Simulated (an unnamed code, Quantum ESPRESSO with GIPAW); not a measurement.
# Assigning the 27Al lines of Al2O3

The values are calculated: DFT, PBEsol, plane-wave PAW (pslibrary 1.0.0 recipes), scalar-relativistic, GIPAW shieldings (Quantum ESPRESSO with GIPAW, a patched development version); field gradients by the unnamed code. Shieldings are without the macroscopic shape term, which is common to all sites.

```
Al O
1.0
     1.50084    0.86651    5.76671
    -1.50084    0.86651    5.76671
     0.00000   -1.73302    5.76671
Al O
2 3
Direct
  0.30674 0.30674 0.30674
  0.80704 0.80704 0.80704
  0.19362 0.19362 0.19362
  0.41781 0.41781 0.41781
  0.97179 0.97179 0.97179
```

The cell is a computed entry of the Materials Project; it need not be the form that is stable at ambient conditions. The coordinates shown are those after relaxation (atoms relaxed).

The Al sites:

```
 site  atom no.  atoms in cell  site symmetry  surroundings     bonds (Å)
Al(1)         1              1             3m          AlO5  1.73 to 1.96
Al(2)         2              1             3m          AlO6  1.96 to 1.98
```

The lines, in order of position:

| line | σ_iso (ppm) | relative area | span (ppm) | skew | \|C_Q\| (MHz) | η_Q |
| --- | --- | --- | --- | --- | --- | --- |
| A | 535.1 | 1 | 3.4 | -1.00 | 5.28 | 0.00 |
| B | 495.6 | 1 | 94.3 | -1.00 | 3.67 | 0.00 |

Simulated spectrum: 27Al fast MAS, 9.4 T (104.4 MHz), central transition to second order, lines broadened by 1.1 ppm; the axis counts ppm from the isotropic position of the most shielded site, as −Δσ; rigid lattice, with dipolar and J couplings and satellite transitions left out.

offset (ppm), intensity and a bar:
```
     44.2       0.00 
     41.4       0.00 
     38.6       0.02 #
     36.5       1.00 ##############################
     35.9       0.77 #######################
     33.3       0.46 ##############
     30.5       0.47 ##############
     28.3       0.79 ########################
     27.7       0.49 ###############
     25.1       0.08 ##
     22.3       0.06 ##
     19.5       0.00 
     17.0       0.00 
     14.2       0.00 
     11.4       0.00 
      8.6       0.00 
      6.0       0.00 
      3.2       0.00 
      0.4       0.00 
     -2.1       0.01 
     -4.9       0.20 ######
     -5.8       0.69 #####################
     -7.7       0.35 ###########
    -10.3       0.25 ########
    -13.1       0.22 #######
    -15.9       0.21 ######
    -18.7       0.22 #######
    -21.2       0.27 ########
    -23.6       0.53 ################
    -24.0       0.44 #############
    -26.8       0.04 #
    -29.4       0.04 #
    -32.2       0.03 #
    -35.0       0.03 #
    -37.5       0.03 #
    -40.3       0.00 
    -43.1       0.00 
    -45.7       0.00
```

Most prominent maxima (ppm: height): 36.5: 1.00, 28.3: 0.79, -5.8: 0.69, -23.6: 0.53.

Assign each line to a crystallographic site.

A: A is Al(2) (AlO6); B is Al(1) (AlO5). Shielding rises with the number of neighbours over these sites, the usual order.

Wall times in the study that this comes from, which may hold more runs than are used here (PBEsol, Al2O3, 5 atoms, k-mesh 7×7×7), on shared hosts:

| program | run | cutoff | hardware | wall time |
| --- | --- | --- | --- | --- |
| unnamed code | SCF and fields at the nuclei | 420 eV | 4 threads of Intel Xeon Platinum 8488C (Sapphire Rapids) | 0.73 s |

Each time is that of one step. Some steps read the files of earlier runs, which need not all be listed here.

[Banner, clock, file and message-heading lines were taken out of the pw.x and gipaw.x logs.]

[Logs are printed without paths, hosts, clocks, repeated set-up lines and the standing remarks that a program may print on its own settings, such as how far it seeks lower states.]

[Hosts, paths, dates, database ids (printed as entryN), source tags and the programs' standing remarks are cut or masked in the printed files.]

[This study's Quantum ESPRESSO runs used a patched development version (8.0dev).]
